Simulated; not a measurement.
# Hf_Si (+1) in a 54-atom cell of SiC (F-43m), part 2 of 2

Wanted: the geometry of Hf_Si at charge +1 in SiC (F-43m), and the states that it brings. We take a cell of 54 host atoms with 1 Si taken out and 1 Hf put in.

Plane-wave PAW DFT, r2SCAN; relaxation and single points of a defect supercell at fixed charge in a uniform background.

So far: Set-up; Relaxation, r2SCAN.

## Step 3: Levels and charges at this geometry

Level of this step: plane-wave PAW DFT, r2SCAN; single point of a charged defect supercell on the structure relaxed with r2SCAN; PAW set soft_1.

This run also reports how far each state near the gap is spread, and the spin density at the nuclei.

qp1_M1.point/input.yaml

```yaml
crystal:
  checkpoint: "../qp1_M1.relax.run"
  host: checkpoint
total_charge: 1
basis:
  ecutwfc: 500
  xc_grid: 2
hamiltonian:
  xc: r2scan
  pseudopotentials: { kind: paw, paw: { folder: soft_1 } }
kpoints:
  mp_grid: { grid: [2, 2, 2], shift: [0.5, 0.5, 0.5] }
magnetization:
  spin_polarized: true
  initial_magnetization: 1
  spin_locking: { lock_magnetization: hard }
scf:
  occupations: { method: fixed }
  max_iter: 80
output:
  forces: true
  eigenvalues: true
  charged_corrections:
    epsilon: 7.06
    static_epsilon: 10.43
    defect_position: [0.333333, 0.666667, 0.666667]
  eigenstates: { localisation: true }
  populations: true
  efg: {}
  band_densities: [{ bands: [v1, v1] }, { bands: [c1, c1] }]
  write_density: true
  write_potential: true
  volumetric_format: npy
  elf: true
checkpoint:
  read: "../qp1_M1.relax.run"
  write: "../qp1_M1.point.run"
  compress: false
  write_wavefunctions: false
  write_every: 100000
```

Command:

```
$ dft run input.yaml --threads 4 --pin off --max-ram 7536MiB --backend cpu --events-out ev --progress --plain --runs-dir out
```

Numbers of over 12 decimals in the logs are rounded to 6 here.

The program printed:

```text
[...]
crystal.checkpoint: the structure is that of <dir>, a `relax` run, at its step 6: its result, under r2scan at a charge of 1 e; 54 atoms read, 0 with a starting moment; crystal.structure_sha256 for this input is
Hf: output.efg is read without spin–orbit coupling, which moves field gradients at and beside such atoms by some per cent and up to a factor of two; PAW files take it under magnetization.noncollinear and magnetization.spin_orbit
[...]
Crystal: 54 atoms, lattice volume = 558.142 Å³
Basis set: ecut = 500 eV, 14163 PW (Γ), exchange–correlation on 144×144×144 points (8 copies of the dense FFT grid, shifted against one another)
Bands: 173, of which v1, the nominal top of the filled ones, is band 119 counted from 1 (118 counted from 0)
Symmetry: 1 space group operations
[...]
k-points: 4 of 8 (time reversal used)
[...]
Stability of the state it starts from, as read at its close in the collinear treatment: not read, because the mixer in use, unlike msr1, does not test its closes by its own steps (another_mixer); its run was given moments
Starting moments: Σ|m| = 1 μB on 54 of 54 sites; this step starts from the density that it was given
[...]
SCF iter   1: F=—  HF=-39168.418854 eV  |F-HF|=—  |Δ(HF+E_count)|=         —  Δρ=4.06e-7 (↑4.02e-7 ↓4.06e-7)  dr2=1.82e-9  dr2_τ=1.42e-11  dr2_m=1.53e-12  M=1.000 μB ∫|m|=1.143 μB  β_m=1.20  ethr=2.42e-12  ⟨swp⟩=3.1  Hψ=3261  notcnv=0
[...]
SCF iter   2: F=-39168.418854 eV  HF=-39168.418854 eV  |F-HF|=6.69e-10  |Δ(HF+E_count)|=  5.17e-10  Δρ=2.97e-7 (↑2.97e-7 ↓2.96e-7)  dr2=9.59e-10  dr2_τ=7.52e-12  dr2_m=2.13e-13  M=1.000 μB ∫|m|=1.143 μB  ethr=1.00e-12  ⟨swp⟩=6.0  Hψ=5740  notcnv=0
SCF 1 converged in 2 iterations: F = -39168.418854 eV  dr2 = 9.59e-10
[...]
this state was not tested for a lower state beside it, because the mixer in use, unlike msr1, does not test its closes by its own steps (another_mixer; see scf.mixing.algorithm and scf.lower_state_search)
SCF converged after 2 iterations
Magnetization: 1.0000 μB (119.0000 up, 118.0000 down)
Absolute magnetization: 1.1452 μB (∫|ρ↑−ρ↓|, with the PAW one-centre terms)
[...]
Per-site moments (μB) at R_I (Å): [(0.00014471, 0.777415), (0.017242, 0.777415), (0.000327716, 0.777633), [... 51 left out ...]
Free energy (F): -39168.418854 eV
[...]
Internal energy: -39168.418854 eV  (E = F + TS)
E sigma→0 (E₀):  -39168.418854 eV
Fermi energy:    9.714972 (↑ 9.657993, ↓ 9.714972) eV
[...]
--- Forces (eV/Å), atoms counted from 1 ---
  atom   1  Si     0.00045033    -0.00447089     0.00384602
  atom   2  C      0.00282567     0.00404261     0.00064646
  [... 2 atoms left out ...]
  atom   5  Si    -0.00097761    -0.00052514     0.01346981
  [... 12 atoms left out ...]
  atom  18  C      0.00687737     0.00506480    -0.00273009
  [... 4 atoms left out ...]
  atom  23  Si    -0.00267597    -0.01207348     0.00926376
  [... 6 atoms left out ...]
  atom  30  C      0.00526145     0.00109323     0.00125338
  atom  31  Si    -0.00009129     0.00589976    -0.00760555
  [... 2 atoms left out ...]
  atom  34  C      0.00360713     0.00515432     0.00248171
  atom  35  Hf    -0.00141141    -0.00180118     0.00335234
  atom  36  C     -0.00741403    -0.00494962    -0.00732414
  [... 10 atoms left out ...]
  atom  47  Si     0.00148945    -0.00360665     0.00870115
  [... 5 atoms left out ...]
  atom  53  Si    -0.01398392    -0.00184711     0.00347577
  [... 1 atom left out ...]
  max |Σ_I F_I| component: 2.57e-3 eV/Å
--- PAW observables at the nuclei: V_zz in 10²¹ V/m², potentials from the cell's mean, atoms counted from 1 ---
  [... 8 lines on atoms farther from the defect left out ...]
  atom   5  Si V_zz =    -0.987932   η = 0.4590   by run symmetry: allowed
            electrostatic potential = -1362.075643 V   contact ρ = 12850.548539 e/Å³   contact ρ_s (e/Å³): all electrons -0.075319, valence -0.071824
  [... 24 lines on atoms farther from the defect left out ...]
  atom  18  C  V_zz =    -1.282500   η = 0.0612   by run symmetry: allowed
[...]
atom  23  Si V_zz =    -0.715850   η = 0.4120   by run symmetry: allowed
[...]
atom  30  C  V_zz =    -1.188744   η = 0.0569   by run symmetry: allowed
[...]
atom  31  Si V_zz =    -0.717276   η = 0.1747   by run symmetry: allowed
[...]
atom  34  C  V_zz =    -1.082191   η = 0.0493   by run symmetry: allowed
[...]
atom  35  Hf V_zz =    +0.162151   η = 0.5973   by run symmetry: allowed
[...]
atom  36  C  V_zz =    -1.851692   η = 0.0759   by run symmetry: allowed
[...]
atom  47  Si V_zz =    -1.011855   η = 0.5097   by run symmetry: allowed
[...]
atom  53  Si V_zz =    -0.711617   η = 0.5841   by run symmetry: allowed
[...]
--- Charged-cell corrections in eV (Makov–Payne, q = +1.000 e, ε = 7.060 of the electrons, 10.430 with the ions) ---
[...]
E_corr1          = +0.357746  (monopole, q²α_M/2εL)
  F Makov-Payne    = n/a  (the rows are of the electrons' constant alone; dft place-levels tells what screens the charge)
[...]
--- Band table (eV; the first three rows and the last of 8) ---
[...]
[... further k-points left out ...]
--- Löwdin populations: 54 sites ---
  site symbol       q [e]    m [muB]
     0     Si      2.9368    -0.0032
     1      C      4.9519     0.0276
  [... 2 atoms left out ...]
     4     Si      2.9324    -0.0046
  [... 12 atoms left out ...]
    17      C      4.9374     0.1001
  [... 4 atoms left out ...]
    22     Si      2.9306    -0.0010
  [... 6 atoms left out ...]
    29      C      4.9348     0.1114
    30     Si      2.9304    -0.0009
  [... 2 atoms left out ...]
    33      C      4.9320     0.1234
    34     Hf     24.9066     0.0806
    35      C      4.9586     0.0101
  [... 10 atoms left out ...]
    46     Si      2.9328    -0.0051
  [... 5 atoms left out ...]
    52     Si      2.9309    -0.0011
  [... 1 atom left out ...]
  spilling = 0.009043 (of n_electrons = 237.000000)
--- Band densities, each state counted as filled ---
  window                                       electrons  max residual (eV)  cut levels
  bands: [v1, v1]                    1.000000 + 1.000000             8.4e-6           1
  bands: [c1, c1]                    1.000000 + 1.000000             2.8e-5           0
```

The job ended after 64 s (4 threads of Arm Neoverse V1, shared host; peak memory 2.9 GiB; 4.1 min of CPU time).

From eigenstates.tsv, first k-point; energies on the run's zero. The participation number counts the atoms that a state is spread over, of 54; bands count from 0.

| spin | band | energy (eV) | occupation | participation | largest share on | share |
| --- | --- | --- | --- | --- | --- | --- |
| down | 112 | 9.080 | 1.00 | 33.1 | C28 | 0.08 |
| down | 113 | 9.105 | 1.00 | 32.8 | C12 | 0.08 |
| down | 114 | 9.224 | 1.00 | 15.6 | C36 | 0.20 |
| down | 115 | 9.437 | 1.00 | 18.7 | C18 | 0.15 |
| down | 116 | 9.478 | 1.00 | 18.8 | C34 | 0.16 |
| down | 117 | 9.715 | 1.00 | 38.9 | C54 | 0.04 |
| down | 118 | 9.751 | 0.00 | 38.0 | C34 | 0.05 |
| down | 119 | 12.644 | 0.00 | 45.6 | Hf35 | 0.05 |
| down | 120 | 12.728 | 0.00 | 47.3 | Hf35 | 0.05 |
| down | 121 | 12.730 | 0.00 | 47.4 | Hf35 | 0.05 |
| down | 122 | 13.223 | 0.00 | 23.2 | Hf35 | 0.16 |
| up | 113 | 9.014 | 1.00 | 31.0 | C12 | 0.09 |
| up | 114 | 9.187 | 1.00 | 16.3 | C36 | 0.19 |
| up | 115 | 9.296 | 1.00 | 22.7 | C18 | 0.13 |
| up | 116 | 9.300 | 1.00 | 22.4 | C34 | 0.13 |
| up | 117 | 9.657 | 1.00 | 37.9 | C38 | 0.04 |
| up | 118 | 9.658 | 1.00 | 37.9 | C38 | 0.04 |
| up | 119 | 12.629 | 0.00 | 45.2 | Hf35 | 0.06 |
| up | 120 | 12.705 | 0.00 | 46.4 | Hf35 | 0.06 |
| up | 121 | 12.712 | 0.00 | 46.7 | Hf35 | 0.06 |
| up | 122 | 13.202 | 0.00 | 22.7 | Hf35 | 0.17 |
| up | 123 | 13.210 | 0.00 | 22.3 | Hf35 | 0.17 |

Under r2SCAN at the first k-point of a 2×2×2 shifted mesh, the highest filled state is spin down, spread over 39 of 54 atoms, and the lowest empty one, 0.04 eV above it, is spin down, spread over 38 of 54 atoms.

Löwdin populations of the atoms near the centre, and their excess over far atoms of the same element, which can also hold differences between inequivalent host sites (the log counts sites from 0):

| atom | distance from the centre (Å) | electrons | excess |
| --- | --- | --- | --- |
| Hf35 | 0.05 | 24.907 | - |
| C36 | 2.03 | 4.959 | 0.009 |
| C18 | 2.09 | 4.937 | -0.012 |
| C30 | 2.10 | 4.935 | -0.015 |
| C34 | 2.11 | 4.932 | -0.017 |
| Si53 | 3.10 | 2.931 | -0.003 |
| Si23 | 3.10 | 2.931 | -0.003 |
| Si31 | 3.10 | 2.930 | -0.003 |

The largest moments in the atoms' spheres: C34 0.08, C30 0.07, C18 0.06, C20 0.05, C50 0.04, C42 0.04 μB.

Isotropic hyperfine couplings from the contact spin densities (Fermi contact term with core polarisation, no dipolar part), the largest:

| atom | isotope | distance from the centre (Å) | contact spin density (e/Å³) | A (MHz) |
| --- | --- | --- | --- | --- |
| Hf35 | 177Hf | 0.05 | -0.538 | -14.5 |
| Si37 | 29Si | 5.33 | -0.103 | 13.6 |
| C34 | 13C | 2.11 | 0.0735 | 12.2 |
| Si51 | 29Si | 3.12 | -0.0914 | 12.0 |
| Si21 | 29Si | 3.12 | -0.0888 | 11.7 |
| Si47 | 29Si | 3.11 | -0.0844 | 11.1 |
| Si33 | 29Si | 3.12 | -0.0833 | 11.0 |
| C30 | 13C | 2.10 | 0.0631 | 10.5 |
| Si19 | 29Si | 5.33 | -0.0792 | 10.4 |
| Si25 | 29Si | 3.12 | -0.0782 | 10.3 |

Spin density in the ac plane at fractional y = 0.667, through the centre, with atoms of Si and Hf within 0.45 Å of it.

Ten even steps from '0' (-0.24 × 1e-2 e/Å³) to '9' (3.33 × 1e-2 e/Å³), each cell a mean:
```
00000000000000000000000000
10000000010000000010000000
21000000011100000122100001
22211011111110000123210011
22343123211110000123321001
10267437720000000111221000
00037735921000000000012100
00013530334210000000001110
00001220029621000000000100
01000011113421000010000000
11110001366310000111100000
12211000269731000112110000
01221000037951000012210000
00122100001442000001111000
00011110000112100000010000
00000000000122210000000000
00000000000012100000000000
00000000111000000021100000
11100000133100000133200000
11110000124320000135310000
01221000012431000124321000
00111000000121100001232210
00000000000111100000133310
00000000000111100000012110
```
Columns run along a (9.2 Å), rows up along c (9.2 Å). Atoms in or near the plane, at fractional coordinates: Si at (0.00, 0.00), Si at (0.00, 0.33), Si at (0.00, 0.67), Si at (0.33, 0.00), Si at (0.33, 0.33), Hf at (0.33, 0.66), Si at (0.67, 0.00), Si at (0.67, 0.33), Si at (0.67, 0.67).

Electrostatic potential energy in the ac plane at fractional y = 0.667, through the centre, with atoms of Si and Hf within 0.45 Å of it. With pseudopotentials it is smooth inside the atoms' cores, unlike the true potential.

Ten even steps from '0' (-24 eV) to '9' (11 eV), each cell a mean:
```
30279972130489960220699840
10379997300489996201699985
76789999876799999866899999
98899999998899999988899999
87689877898678988986589888
67778732358768742477568633
04888610114888710126788401
50589721421589821622799504
30279851230379961220599831
10379985100379996201699984
76789998644579999866899998
98889999988889999988899999
98668988898889988986589888
57657863478778853477568633
13778830015778710026788500
61489840531689821622799603
31179971240489961330599840
10279996200489996200589984
76789999865789999866799999
98889999998899999988899999
98568988897579988986589878
57657852367558742477568622
03778820005778710026788401
60489840640699822722899604
```
Columns run along a (9.2 Å; values clipped at the 3rd and 97th percentile), rows up along c (9.2 Å). Atoms in or near the plane, at fractional coordinates: Si at (0.00, 0.00), Si at (0.00, 0.33), Si at (0.00, 0.67), Si at (0.33, 0.00), Si at (0.33, 0.33), Hf at (0.33, 0.66), Si at (0.67, 0.00), Si at (0.67, 0.33), Si at (0.67, 0.67).

ELF in the ac plane at fractional y = 0.667, through the centre, with atoms of Si and Hf within 0.45 Å of it. It is the smooth field of the valence electrons, not physical close to the nuclei.

Ten even steps from '0' (0.06) to '9' (0.87), each cell a mean:
```
21344442221344442222444431
66531113466531013565410024
89973002699862003799840025
78985101589986213689973125
88887111258888733788787436
89887246536889963699789844
48986259974589972379989952
34775159997347862336878853
32343138999513542222444532
66532003788510123565421124
89973000133210003799841015
79986311344443213689974114
88888743578888634788887525
89878973489889853699789843
48988983259988972379989952
44787884335887872346878852
32344452232455552222454432
66531012455431123455421124
89973002699851003799841015
79986312589985103689974114
88888743688888633788888535
89879973599889953699789843
48988983269989972379989952
44787883335887873437878843
```
Columns run along a (9.2 Å), rows up along c (9.2 Å). Atoms in or near the plane, at fractional coordinates: Si at (0.00, 0.00), Si at (0.00, 0.33), Si at (0.00, 0.67), Si at (0.33, 0.00), Si at (0.33, 0.33), Hf at (0.33, 0.66), Si at (0.67, 0.00), Si at (0.67, 0.33), Si at (0.67, 0.67).

From the caveats of place-levels on the r2SCAN run of this state at a 2×2×2 shifted mesh, each cut to its opening words:

- charge +1 (1 μB): it parts from the run at its places by a charge that spreads by about 2.1 Å along one vector (1.3 Å or more is wide), by its potential at epsilon 7.06, taken [...]
- charge +1 (1 μB): a band-filling correction moves a carrier to the host's band edge, which changes its energy by -0.231 eV
- charge +1 (1 μB): flagged: stability check not made

## Step 4: Summary of results

| Quantity | Value |
| --- | --- |
| charge | +1 |
| total moment | 1.00 μB, locked in the input |
| energy gained in the first finished relaxation of this state as set up | 4.55 eV, from the randomly displaced start |
| largest displacement from the ideal sites | 0.22 Å |
| neighbours of Hf35 | C 2.08, C 2.08, C 2.08, C 2.09, Si 3.07, Si 3.08, Si 3.08, Si 3.11, Si 3.11, Si 3.11, Si 3.12, Si 3.12, Si 3.12, Si 3.13 Å |
| move of Hf35 off its site | 0.05 Å |
| highest filled state at the first k-point | spin down, spread over 39 of 54 atoms |
| lowest empty state at the first k-point | 0.04 eV above it, spin down, spread over 38 of 54 atoms |
| largest moment in an atom's sphere | 0.08 μB on C34; 1 other comes within a tenth of that |

**Reading.** At charge +1 the cell relaxes by 4.55 eV from its start (a figure that depends in part on that start) in its first finished relaxation; after the last one (r2SCAN) atoms stand up to 0.22 Å from the ideal sites; at the first k-point the highest filled state is spread over 39 of 54 atoms and the lowest empty one lies 0.04 eV above it. place-levels (r2SCAN) holds charge +1 at 1 μB, and puts (+1/0) at -0.05 eV (with band filling) above the valence top, with a gap of 1.71 eV. The energy fell by 4.553 eV from the randomly displaced start; against the sites as typed, C34 ends farthest off, by 0.22 Å. Against a neutral run at the same places, place-levels reads the difference in charge as wide (2.07 Å where it is widest against the cell, wide from 1.31 Å); the carrier so read can be that of either run. Under r2SCAN at a 2×2×2 shifted mesh, the place-levels run that reads this state adds a band-filling term of -0.23 eV, which it does where it finds carriers beyond a band edge of the host. Under r2SCAN the spin or a carrier reads as spread out; as far as it is, those hyperfine couplings shrink as the cell grows and aren't those of a centre alone. Limits: r2SCAN makes the gap too small and tends to spread out bound carriers; spin–orbit coupling, which can matter with heavy atoms, is left out.

[Logs are printed without paths, hosts, clocks, repeated set-up lines and the standing remarks that a program may print on its own settings, such as how far it seeks lower states.]

[Hosts, paths, dates, database ids (printed as entryN), source tags and the programs' standing remarks are cut or masked in the printed files.]

[A defect's name tells the site on which it was built; relaxed atoms can leave that site.]

[For some hosts the program warned that the k-mesh of the response run may be too coarse for force constants and the static dielectric constant; such warnings are not shown here.]
